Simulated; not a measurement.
**How many bands does the GW gap of Sr2GaSbO6 (I4/m) need?**

Aim: see how the G0W0 gap of Sr2GaSbO6 (I4/m) on LDA moves with empty bands and screening cutoff, and what each rung costs.

Calculated with an electronic-structure code; G0W0 on LDA, plane waves, PAW; PAW set soft_1.

### Step 1. The structure

The structure is tetragonal, space group I4/m (No. 87). Conventional cell: a = 5.595 Å, b = 5.595 Å, c = 8.106 Å, α = 90.00°, β = 90.00°, γ = 90.00°. Sr has 12 O at 2.61 to 3.07 Å nearest. Nearest to Ga lie 6 O at 2.00 to 2.04 Å. Nearest to Sb lie 6 O at 2.01 Å. Nearest to O lie 1 Ga at 2.00 Å and 1 Sb at 2.01 Å and 4 Sr at 2.61 to 3.07 Å. O has 1 Sb at 2.01 Å and 1 Ga at 2.04 Å and 4 Sr at 2.80 Å nearest. Farther neighbours and most contacts between anions are not listed.

The cell and positions are those that the Materials Project relaxed with its own functionals (PBE, PBE+U or r2SCAN), kept fixed. Spin-orbit coupling is left out unless a step names it.

### Step 2. 95 empty bands, screening to 48 eV

G0W0 replaces the xc potential by the self-energy, built once from these orbitals. Only a window of levels is corrected, while the sums run over the empty bands that the input names. This step takes PAW set soft_1 files.

Input file input.yaml:

```yaml
crystal:
  lattice:
    - [-2.797294, 2.797294, 4.052986]
    - [2.797294, -2.797294, 4.052986]
    - [2.797294, 2.797294, -4.052986]
  atoms:
    - { symbol: Sr, position: [0.75, 0.25, 0.5] }
    - { symbol: Sr, position: [0.25, 0.75, 0.5] }
    - { symbol: Ga, position: [0.0, 0.0, 0.0] }
    - { symbol: Sb, position: [0.5, 0.5, 0.0] }
    - { symbol: O, position: [0.791948, 0.708613, 0.500561] }
    - { symbol: O, position: [0.291387, 0.791948, 0.083335] }
    - { symbol: O, position: [0.708613, 0.208052, 0.916665] }
    - { symbol: O, position: [0.208052, 0.291387, 0.499439] }
    - { symbol: O, position: [0.747908, 0.747908, 0.0] }
    - { symbol: O, position: [0.252092, 0.252092, 0.0] }
kpoints:
  mp_grid: { grid: [4, 4, 4] }
hamiltonian:
  xc: lda
  pseudopotentials: { kind: paw, paw: { folder: soft_1 }, xc_functional: pbe }
scf:
  occupations: { method: fixed }
gw:
  n_empty_bands: 95
  ecut_chi: 48
  qp_bands: [v3, c3]
  qp_kpoints: band_edges
  screening: { model: contour_deformation }
```

Started as:

```
dft run input.yaml --threads 2 --pin off --max-ram 92160MiB --backend cuda --events-out ev --progress --plain --runs-dir out --devices 1 --max-vram 13GiB
```

Numbers of over 12 decimals in the logs are rounded to 6 here.

Output:

```text
GPUs: using 1 of 1 available (devices: 1).
Engine: dft, x86_64-unknown-linux-gnu
Pseudopotentials: kind: paw
Pseudopotential: Sr, paw, valence charge 10, recommended cutoff 420 eV (normal), soft_1/Sr.paw
Pseudopotential: Ga, paw, valence charge 13, recommended cutoff 420 eV (normal), soft_1/Ga.paw
Pseudopotential: Sb, paw, valence charge 15, recommended cutoff 420 eV (normal), soft_1/Sb.paw
Pseudopotential: O, paw, valence charge 6, recommended cutoff 420 eV (normal), soft_1/O.paw
Functional definition: SPW92
  exchange = slater_x
  correlation = pw_c
device memory: the entry about to start is reckoned to put 1.9 GiB on a device that reports 55.3 GiB free (of which the cap on the GPU budget leaves the run 13.0 GiB)
GPU FFT provider: cuFFT
GPU libraries: cuBLAS 13.8.2, cuFFT 12.4.0, cuSOLVER 12.3.4
Crystal: 10 atoms, lattice volume = 126.856 Å³
Basis set: ecut = 420 eV, 2469 PW (Γ)
Bands: 52, of which v1, the nominal top of the filled ones, is band 42 counted from 1 (41 counted from 0)
Symmetry: 8 space group operations
Space group: I4/m (ITA 87), of the structure as read, at distance tolerance 5.0e-5 Å
k-points: 14 of 64
Non-local potential: Sr, projectors of the file, l = 0: 3, l = 1: 2, l = 2: 2
Non-local potential: Ga, projectors of the file, l = 0: 2, l = 1: 2, l = 2: 3, l = 3: 1
Non-local potential: Sb, projectors of the file, l = 0: 2, l = 1: 2, l = 2: 2, l = 3: 1
Non-local potential: O, projectors of the file, l = 0: 2, l = 1: 2, l = 2: 1
PAW form: soft (Blöchl's): semilocal exchange-correlation on the pseudo side does not see the compensation charge
PAW frozen core: Sr, regenerated for the run's functional, and the local potential with it (the file was generated under x = pbe(κ = 0.804, μ = 0.219515), c = pbe(β = 0.066725))
PAW frozen core: Ga, regenerated for the run's functional, and the local potential with it (the file was generated under x = pbe(κ = 0.804, μ = 0.219515), c = pbe(β = 0.066725))
PAW frozen core: Sb, regenerated for the run's functional, and the local potential with it (the file was generated under x = pbe(κ = 0.804, μ = 0.219515), c = pbe(β = 0.066725))
PAW frozen core: O, regenerated for the run's functional, and the local potential with it (the file was generated under x = pbe(κ = 0.804, μ = 0.219515), c = pbe(β = 0.066725))
PAW one-centre angular grid: Sr, 110 points (default); XC on 64 Gauss nodes
PAW one-centre angular grid: Ga, 590 points (default); XC on 64 Gauss nodes
PAW one-centre angular grid: Sb, 590 points (default); XC on 64 Gauss nodes
PAW one-centre angular grid: O, 110 points (default); XC on 64 Gauss nodes
Initial density: superposition of atomic densities (chi_scale 0.1, normalization cell, long waves kept (reshape's long-wave potential 0.00 eV rms))
Initial wavefunctions: pseudopotential atomic-orbital guess
GPU buffer pool allocated for 64000 grid points (all kernels)
GPU transforms: local potential and band sums: pruned to the plane-wave sphere, on 40×40×40
Functional: x = slater, c = lda
SCF iter   1: F=—  HF=-20273.840099 eV  |F-HF|=—  |Δ(HF+E_count)|=         —  Δρ=7.37e-2  dr2=6.78e0  ethr=3.10e-3  ⟨swp⟩=6.8  Hψ=3035  notcnv=0  defer=95
preconditioner: auto → Resta (q_TF=auto, 2.547 Å⁻¹)  ε∞=3.8  [insulator: Δε(μ)=1.894 eV  Ē_g=17.542 eV  n_scr=26 (ndim 8)  ℏωp=29.5 eV  f_vac=0.000  ε∞_Penn≈3.8]
SCF iter   2: F=—  HF=-20271.965032 eV  |F-HF|=—  |Δ(HF+E_count)|=    1.88e0  Δρ=3.64e-2  dr2=1.92e0  ethr=3.10e-3  ⟨swp⟩=3.4  Hψ=1386  notcnv=0  defer=89
SCF iter   3: F=—  HF=-20271.309060 eV  |F-HF|=—  |Δ(HF+E_count)|=   6.56e-1  Δρ=1.83e-2  dr2=3.13e-1  ethr=2.28e-3  ⟨swp⟩=3.6  Hψ=1513  notcnv=0  defer=105
SCF iter   4: F=—  HF=-20271.197216 eV  |F-HF|=—  |Δ(HF+E_count)|=   1.12e-1  Δρ=4.45e-3  dr2=1.81e-2  ethr=3.73e-4  ⟨swp⟩=3.1  Hψ=1284  notcnv=0  defer=110
SCF iter   5: F=—  HF=-20271.194879 eV  |F-HF|=—  |Δ(HF+E_count)|=   2.34e-3  Δρ=1.99e-3  dr2=3.78e-3  ethr=2.15e-5  ⟨swp⟩=2.9  Hψ=1310  notcnv=0  defer=112
SCF iter   6: F=—  HF=-20271.193790 eV  |F-HF|=—  |Δ(HF+E_count)|=   1.09e-3  Δρ=5.85e-4  dr2=3.46e-4  ethr=4.50e-6  ⟨swp⟩=2.1  Hψ=1173  notcnv=0  defer=112
SCF iter   7: F=—  HF=-20271.193748 eV  |F-HF|=—  |Δ(HF+E_count)|=   4.12e-5  Δρ=1.74e-4  dr2=2.64e-5  ethr=4.12e-7  ⟨swp⟩=2.0  Hψ=1106  notcnv=0  defer=112
SCF iter   8: F=—  HF=-20271.193742 eV  |F-HF|=—  |Δ(HF+E_count)|=   6.27e-6  Δρ=5.78e-5  dr2=3.22e-6  ethr=3.14e-8  ⟨swp⟩=2.0  Hψ=1183  notcnv=0  defer=108
SCF iter   9: F=—  HF=-20271.193743 eV  |F-HF|=—  |Δ(HF+E_count)|=   6.81e-7  Δρ=1.72e-5  dr2=2.85e-7  ethr=3.83e-9  ⟨swp⟩=2.1  Hψ=1112  notcnv=0  defer=108
SCF iter  10: F=-20271.193743 eV  HF=-20271.193743 eV  |F-HF|=5.40e-9  |Δ(HF+E_count)|=   7.17e-8  Δρ=3.24e-6  dr2=1.43e-8  ethr=1.19e-10  ⟨swp⟩=16.1  Hψ=3694  notcnv=0
SCF 1 converged in 10 iterations: F = -20271.193743 eV  dr2 = 1.43e-8
  greatest PAW one-centre occupation: 0.999 electrons in one spin orbital (limit 2), on the Sb atom at site 3 (counted from 0), in its partial waves of l = 2
device memory: the entry about to start is reckoned to put 2.4 GiB on a device that reports 56.9 GiB free (of which the cap on the GPU budget leaves the run 13.0 GiB)
NSCF: frozen V_eff on 14 k-points
the band table was solved once the SCF had ended and its energy, with any forces and stress, was formed, with the checks that follow a solve (3006 applications of the Hamiltonian). They found nothing against the state; the energy, forces and stress were not computed again (output.eigenvalues in the input reference)
device memory: the entry about to start is reckoned to put 2.7 GiB on a device that reports 56.7 GiB free (of which the cap on the GPU budget leaves the run 13.0 GiB)
NSCF: frozen V_eff on 14 k-points
G₀W₀ screening: q 1/14
[... further progress lines ...]
device memory: the entry about to start is reckoned to put 0.8 GiB on a device that reports 54.8 GiB free (of which the cap on the GPU budget leaves the run 13.0 GiB)
NSCF: frozen V_eff on 1 k-points
device memory: the entry about to start is reckoned to put 0.8 GiB on a device that reports 54.8 GiB free (of which the cap on the GPU budget leaves the run 13.0 GiB)
NSCF: frozen V_eff on 1 k-points
SCF converged after 10 iterations
Free energy (F): -20271.193743 eV
Harris-Foulkes:  -20271.193743 eV  (|F-HF|=5.40e-9)
Internal energy: -20271.193743 eV  (E = F + TS)
E sigma→0 (E₀):  -20271.193743 eV
Fermi energy:    8.937302 eV
--- Per-component energies (eV) ---
  E_band       = -248.907993
  E_kinetic    = 1751.317557
  E_local      = -5872.564894  (includes V_loc(G=0)·N_el)
  E_nonlocal   = 1113.882941
  E_hartree    = 2456.471799
  E_xc         = -930.620166
  E_vxc        = -1002.321950  (∫ρ·V_xc dr)
  E_paw        = -12422.530255  (= ΣΔE_a)
  E_vpaw       = -1152.166319  (= ΣTr[D̂ρ^β])
  E_aug_tail   = 0.004541  (compensation charges beyond the density's cutoff)
  E_ewald      = -6370.612356
  E_core_change = 3.457091  (= ΣΔE_core)
  E_smearing   = -0.000000  (= −TS)
  E_closure    = -0.000000  (closes the sum)
  Σ components = -20271.193743   (vs F -20271.193743, Δ=0.00e0)
--- Band table (eV; the first three rows and the last of 14) ---
  k-point 0: bands = [... 38 lower, 8.3308, 8.3308, 8.9371, 8.9371, 10.1452, 14.3518, 14.5938, 14.7209, ... 6 higher]
  k-point 1: bands = [... 38 lower, 8.1638, 8.3143, 8.3563, 8.9373, 11.5306, 15.1705, 15.4177, 15.4473, ... 6 higher]
  k-point 2: bands = [... 38 lower, 7.8308, 7.8612, 8.0999, 8.9222, 13.2637, 16.0749, 16.0828, 16.2961, ... 6 higher]
  k-point 13: bands = [... 38 lower, 7.8917, 8.1095, 8.1095, 8.9026, 13.4382, 15.7790, 15.8672, 16.0600, ... 6 higher]
--- G₀W₀: contour deformation, 6 samples at zero and on the imaginary axis and 3 off it, 64 q-points, 95 empty bands' worth ---
  eigenvalues of the whole cell's RPA ε∞ on this k-mesh (on a slab, of 1 + 4πα/V) = 4.7305, 4.7479, 4.7479; static W/v taken at q = 0 is 0.210878
  gw.qp_kpoints: band_edges: 14 of 14 stored k-points solved, in 1 pass; an edge of the gap read off the rows below is read off those points alone
    ik  band        ε_KS         Σx   Σc(E_QP)       V_xc       Z   E_QP_lin       E_QP  E_QP is
     0    40      8.3308   -25.8235     4.9503   -20.6973  0.7499     8.1542     8.1549  root
     0    41      8.9371   -26.2560     5.1648   -20.8508  0.7535     8.6956     8.6967  root
     0    42      8.9371   -26.2560     5.1648   -20.8508  0.7535     8.6956     8.6967  root
     0    43     10.1452   -16.8430    -1.8211   -20.0201  0.8046    11.5169    11.5012  root
     0    44     14.3518    -6.3148    -4.0550   -11.9013  0.8339    15.9179    15.8833  root
     0    45     14.5938    -9.2119    -4.0552   -14.8923  0.8247    16.2586    16.2189  root
     1    40      8.3143   -25.4194     5.1220   -19.9843  0.7479     7.9990     8.0014  root
     1    41      8.3563   -25.7386     5.1021   -20.3744  0.7456     8.0925     8.0942  root
     1    42      8.9373   -26.2581     5.1707   -20.8467  0.7532     8.6954     8.6966  root
     1    43     11.5306   -16.0591    -2.7442   -20.5194  0.8038    13.2847    13.2467  root
     1    44     15.1705    -7.7140    -4.0927   -13.4406  0.8240    16.8489    16.8044  root
     1    45     15.4177    -9.2375    -4.1698   -15.1209  0.8153    17.1785    17.1314  root
     2    40      7.8612   -25.1189     5.0732   -19.7497  0.7476     7.5631     7.5652  root
     2    41      8.0999   -26.5566     4.7809   -21.5709  0.7520     7.8942     7.8951  root
     2    42      8.9222   -26.2091     5.1677   -20.7986  0.7529     8.6782     8.6794  root
     2    43     13.2637   -16.5724    -3.4127   -21.9608  0.7837    15.2941    15.2395  root
     2    44     16.0749   -14.5125    -4.6645   -21.4497  0.7666    18.3925    18.3475  root
     2    45     16.0828    -9.1048    -4.1630   -15.0289  0.8114    17.8980    17.8439  root
     3    40      8.4189   -25.6113     4.9905   -20.4073  0.7476     8.2042     8.2053  root
     3    41      8.6532   -25.9260     5.0719   -20.6095  0.7523     8.4074     8.4086  root
     3    42      8.7550   -26.0700     5.1525   -20.6591  0.7522     8.4953     8.4967  root
     3    43     11.2020   -16.1053    -2.5766   -20.3382  0.8042    12.8903    12.8583  root
     3    44     14.6697   -11.0658    -4.1033   -16.9128  0.8074    16.4540    16.4134  root
     3    45     14.9624    -6.8099    -4.0994   -12.5123  0.8287    16.6062    16.5653  root
[...]
12    44     14.9329   -13.9410    -4.1526   -20.1349  0.7852    17.0276    16.9743  root
    12    45     16.2365    -8.5493    -4.1935   -14.5367  0.8132    18.0910    18.0305  root
    13    40      8.1095   -25.4937     5.1097   -20.1399  0.7428     7.8639     7.8655  root
    13    41      8.1095   -25.4937     5.1097   -20.1399  0.7428     7.8639     7.8655  root
    13    42      8.9026   -26.3537     5.0797   -21.0659  0.7509     8.6936     8.6945  root
    13    43     13.4382   -16.7043    -3.4669   -22.1778  0.7816    15.5050    15.4448  root
    13    44     15.7790    -8.4941    -4.0137   -14.2535  0.8143    17.5776    17.5246  root
    13    45     15.8672    -8.8554    -4.0971   -14.6548  0.8164    17.6183    17.5695  root
```

Elapsed: 19 s, on 1 × NVIDIA H100 80GB HBM3 (shared by 6 runs) with 2 threads of AMD EPYC 7R13 (Zen 3), shared host; peak memory 1.2 GiB; 15 s of CPU time.

The column dr2 measures how far the density is from self-consistency, as an energy; F and HF (Harris–Foulkes) agree once it is small.

This step gave:

```
bands summed                                 : 137
RPA ε∞ on this mesh (eigenvalues)            : 4.730, 4.748, 4.748
plane waves in the screening matrix          : 105
q-points in the mesh                         : 64
G0W0 gap on the mesh                         : 2.804 eV
k of the valence top                         : 0, 0, 0
k of the conduction bottom                   : 0, 0, 0
starting gap on the mesh                     : 1.208 eV
Z at the valence top                         : 0.7535
Z at the conduction bottom                   : 0.8046
least direct G0W0 gap on the computed points : 2.804 eV
```

The gap on the mesh goes from 1.21 eV to 2.80 eV, a correction of +1.60 eV. Between the two edge states, bare exchange in place of the xc potential would open the gap by 8.58 eV, and correlation takes back 6.99 eV.

### Step 3. 270 empty bands, screening to 96 eV

Bands and screening cutoff are moved together, since each hides the error of the other.

Changes to input.yaml since step 2:

```diff
@@ -24,4 +24,4 @@
 gw:
-  n_empty_bands: 95
-  ecut_chi: 48
+  n_empty_bands: 270
+  ecut_chi: 96
   qp_bands: [v3, c3]
```

Output:

```text
GPUs: using 1 of 1 available (devices: 1).
[...]
GPU FFT provider: cuFFT
GPU libraries: cuBLAS 13.8.2, cuFFT 12.4.0, cuSOLVER 12.3.4
Crystal: 10 atoms, lattice volume = 126.856 Å³
Basis set: ecut = 420 eV, 2469 PW (Γ)
Bands: 52, of which v1, the nominal top of the filled ones, is band 42 counted from 1 (41 counted from 0)
Symmetry: 8 space group operations
[...]
k-points: 14 of 64
[...]
GPU buffer pool allocated for 64000 grid points (all kernels)
[...]
SCF iter   1: F=—  HF=-20273.840099 eV  |F-HF|=—  |Δ(HF+E_count)|=         —  Δρ=7.37e-2  dr2=6.78e0  ethr=3.10e-3  ⟨swp⟩=6.8  Hψ=3035  notcnv=0  defer=95
[...]
SCF iter  10: F=-20271.193743 eV  HF=-20271.193743 eV  |F-HF|=5.40e-9  |Δ(HF+E_count)|=   7.17e-8  Δρ=3.24e-6  dr2=1.43e-8  ethr=1.19e-10  ⟨swp⟩=16.1  Hψ=3694  notcnv=0
SCF 1 converged in 10 iterations: F = -20271.193743 eV  dr2 = 1.43e-8
[...]
NSCF: frozen V_eff on 14 k-points
[...]
G₀W₀ screening: q 1/14
[... further progress lines ...]
[...]
SCF converged after 10 iterations
Free energy (F): -20271.193743 eV
[...]
Internal energy: -20271.193743 eV  (E = F + TS)
E sigma→0 (E₀):  -20271.193743 eV
Fermi energy:    8.937302 eV
[...]
--- Band table (eV; the first three rows and the last of 14) ---
  k-point 0: bands = [... 38 lower, 8.3308, 8.3308, 8.9371, 8.9371, 10.1452, 14.3518, 14.5938, 14.7209, ... 6 higher]
  k-point 1: bands = [... 38 lower, 8.1638, 8.3143, 8.3563, 8.9373, 11.5306, 15.1705, 15.4177, 15.4473, ... 6 higher]
  k-point 2: bands = [... 38 lower, 7.8308, 7.8612, 8.0999, 8.9222, 13.2637, 16.0749, 16.0828, 16.2961, ... 6 higher]
  k-point 13: bands = [... 38 lower, 7.8917, 8.1095, 8.1095, 8.9026, 13.4382, 15.7790, 15.8672, 16.0600, ... 6 higher]
[...]
bands read: the sum over 312 bands ends inside a degenerate multiplet in 1 slot, whose members it reads at an even weight; the widest, k=9: bands 312 to 313 (counted from 1) at 1/2 each
[...]
`?` marks the rows in doubt; gw_qp.tsv's column doubts and the gw_qp event give each row's grounds
[...]
0    40      8.3308   -25.8235     4.7276   -20.6973  0.7429     7.9286     7.9321  root
     0    41      8.9371   -26.2560     4.9605   -20.8508  0.7467     8.4885     8.4924  root
     0    42      8.9371   -26.2560     4.9605   -20.8508  0.7467     8.4885     8.4924  root
     0    43     10.1452   -16.8430    -2.1225   -20.0201  0.7958    11.2138    11.1998  root
     0    44     14.3518    -6.3148    -4.3792   -11.9013  0.8318    15.5967    15.5592  root ?
     0    45     14.5938    -9.2119    -4.4015   -14.8923  0.8200    15.9020    15.8727  root
     1    40      8.3143   -25.4194     4.9274   -19.9843  0.7424     7.8004     7.8068  root
     1    41      8.3563   -25.7386     4.9078   -20.3744  0.7390     7.8945     7.8999  root
     1    42      8.9373   -26.2581     4.9662   -20.8467  0.7464     8.4882     8.4921  root
[...]
13    42      8.9026   -26.3537     4.8817   -21.0659  0.7432     8.4929     8.4965  root
    13    43     13.4382   -16.7043    -3.8828   -22.1778  0.7748    15.0819    15.0289  root
    13    44     15.7790    -8.4941    -4.3486   -14.2535  0.8105    17.2288    17.1897  root
    13    45     15.8672    -8.8554    -4.4200   -14.6548  0.8113    17.2826    17.2465  root
```

The job ended after 41 s (1 × NVIDIA H100 80GB HBM3 (shared by 6 runs) with 2 threads; peak memory 1.5 GiB; 47 s of CPU time).

Numbers from this step:

```
bands summed                                 : 312
RPA ε∞ on this mesh (eigenvalues)            : 4.706, 4.718, 4.718
plane waves in the screening matrix          : 275
q-points in the mesh                         : 64
G0W0 gap on the mesh                         : 2.703 eV
k of the valence top                         : -0.5, -0.5, -0.5
k of the conduction bottom                   : 0, 0, 0
starting gap on the mesh                     : 1.208 eV
Z at the valence top                         : 0.7432
Z at the conduction bottom                   : 0.7958
least direct G0W0 gap on the computed points : 2.707 eV
```

Against the run with 4×4×4 mesh, 95 empty bands, screening to 48 eV, PAW set soft_1 files, the gap moves by −0.10 eV.

### Step 4. 582 empty bands, screening to 160 eV

Changes to input.yaml since step 3:

```diff
@@ -24,4 +24,4 @@
 gw:
-  n_empty_bands: 270
-  ecut_chi: 96
+  n_empty_bands: 582
+  ecut_chi: 160.0
   qp_bands: [v3, c3]
```

Output:

```text
GPUs: using 1 of 1 available (devices: 1).
[...]
GPU FFT provider: cuFFT
GPU libraries: cuBLAS 13.8.2, cuFFT 12.4.0, cuSOLVER 12.3.4
Crystal: 10 atoms, lattice volume = 126.856 Å³
Basis set: ecut = 420 eV, 2469 PW (Γ)
Bands: 52, of which v1, the nominal top of the filled ones, is band 42 counted from 1 (41 counted from 0)
Symmetry: 8 space group operations
[...]
k-points: 14 of 64
[...]
13    41      8.1095   -25.4937     4.6800   -20.1399  0.7324     7.4220     7.4357  root
    13    42      8.9026   -26.3537     4.6399   -21.0659  0.7390     8.2449     8.2548  root
    13    43     13.4382   -16.7043    -4.1817   -22.1778  0.7704    14.7643    14.7299  root
    13    44     15.7790    -8.4941    -4.5245   -14.2535  0.8092    17.0462    17.0138  root
    13    45     15.8672    -8.8554    -4.5930   -14.6548  0.8098    17.1142    17.0735  root ?
[key lines of the parts left out:]
SCF converged after 10 iterations
Free energy (F): -20271.193743 eV
Fermi energy:    8.937302 eV
```

Elapsed: 44 s, on 1 × NVIDIA H100 80GB HBM3 (shared by 6 runs) with 2 threads; peak memory 2.6 GiB; 71 s of CPU time.

Numbers from this step:

| Item | Value |
| --- | --- |
| bands summed | 624 |
| RPA ε∞ on this mesh (eigenvalues) | 4.664, 4.676, 4.676 |
| plane waves in the screening matrix | 577 |
| G0W0 gap on the mesh | 2.712 eV |
| k of the valence top | -0.5, -0.5, -0.5 |
| k of the conduction bottom | 0, 0, 0 |
| starting gap on the mesh | 1.208 eV |
| least direct G0W0 gap on the computed points | 2.716 eV |

Against the run with 4×4×4 mesh, 270 empty bands, screening to 96 eV, PAW set soft_1 files, the gap moves by +0.009 eV.

(Part 1 of 2 ends here.)

[Paths, hosts, dates, memory and timing lines, banners, echoed tables and standing remarks are left out of the program output.]

[Logs are printed without paths, hosts, clocks, repeated set-up lines and the standing remarks that a program may print on its own settings, such as how far it seeks lower states.]

[Runs of the session that timed out or met a known fault of the program may be left out.]

[Cells called generated may have been cut or substituted from an entry of the Crystallography Open Database or the Materials Project.]

[Hosts, paths, dates, database ids (printed as entryN), source tags and the programs' standing remarks are cut or masked in the printed files.]
